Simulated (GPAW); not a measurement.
CdWO4 (P2/c), treated twice.

```
Cd W O
1.0
     5.04000    0.00000    0.00000
     0.00000    5.87010    0.00000
    -0.13096    0.00000    5.08241
Cd W O
2 2 8
Cartesian
  2.4873 4.0932 1.2706
  2.4218 1.7769 3.8118
  -0.0327 1.0481 1.2706
  -0.0982 4.8220 3.8118
  0.8926 0.5606 4.8303
  3.9510 0.5606 2.7933
  4.0164 5.3095 0.2521
  0.9581 5.3095 2.2891
  1.1694 2.1737 1.9511
  3.8051 2.1737 0.5901
  3.7396 3.6964 3.1313
  1.1039 3.6964 4.4923
```

The cell and positions come from the Crystallography Open Database and are kept as given unless a step says otherwise. Spin-orbit coupling is left out unless a run names it.

The first (GPAW, G0W0 on LDA, PAW, 4×2×4 mesh, 235 bands, screening to 78 eV, Godby-Needs plasmon pole) moved the gap on the mesh from 2.96 eV to 4.71 eV.

**Question.** What gap does the second give (GPAW, one-shot PBE0 on LDA, PAW, 4×2×4 mesh, static)?

5.71 eV, that is +1.00 eV from the first. A hybrid holds a fixed share of exchange, and no screening is computed.

The 4×2×4 mesh is coarse for this cell, which bears on the long-range parts of exchange and screening.

Measured cost of this study's runs, whether or not they are used above (GPAW, CdWO4, 12 atoms, cutoff 600 eV):

| run | level | k-mesh | bands | screening cutoff | frequencies | hardware | wall time |
| --- | --- | --- | --- | --- | --- | --- | --- |
| SCF | LDA | 6×4×6 | – | – | – | 8 MPI ranks of Arm Neoverse V1, shared host | 1.9 min |
| states at fixed density | LDA | 4×2×4 | 516 | – | – | 8 MPI ranks of Arm Neoverse V1, shared host | 9.1 min |
| G0W0 | LDA | 4×2×4 | 235 | 78 eV | plasmon pole | 8 MPI ranks of Arm Neoverse V1, shared host | 9.6 min |
| hybrid levels | PBE0 on LDA | 4×2×4 | – | – | – | 8 MPI ranks of Arm Neoverse V1, overloaded host | 41 s |

Each time is that of one step. Some steps read the files of earlier runs, which need not all be listed here.

[Paths, hosts, dates, memory and timing lines, banners, echoed tables and standing remarks are left out of the program output.]

[Logs are printed without paths, hosts, clocks, repeated set-up lines and the standing remarks that a program may print on its own settings, such as how far it seeks lower states.]

[Runs of the session that timed out or met a known fault of the program may be left out.]

[Hosts, paths, dates, database ids (printed as entryN), source tags and the programs' standing remarks are cut or masked in the printed files.]
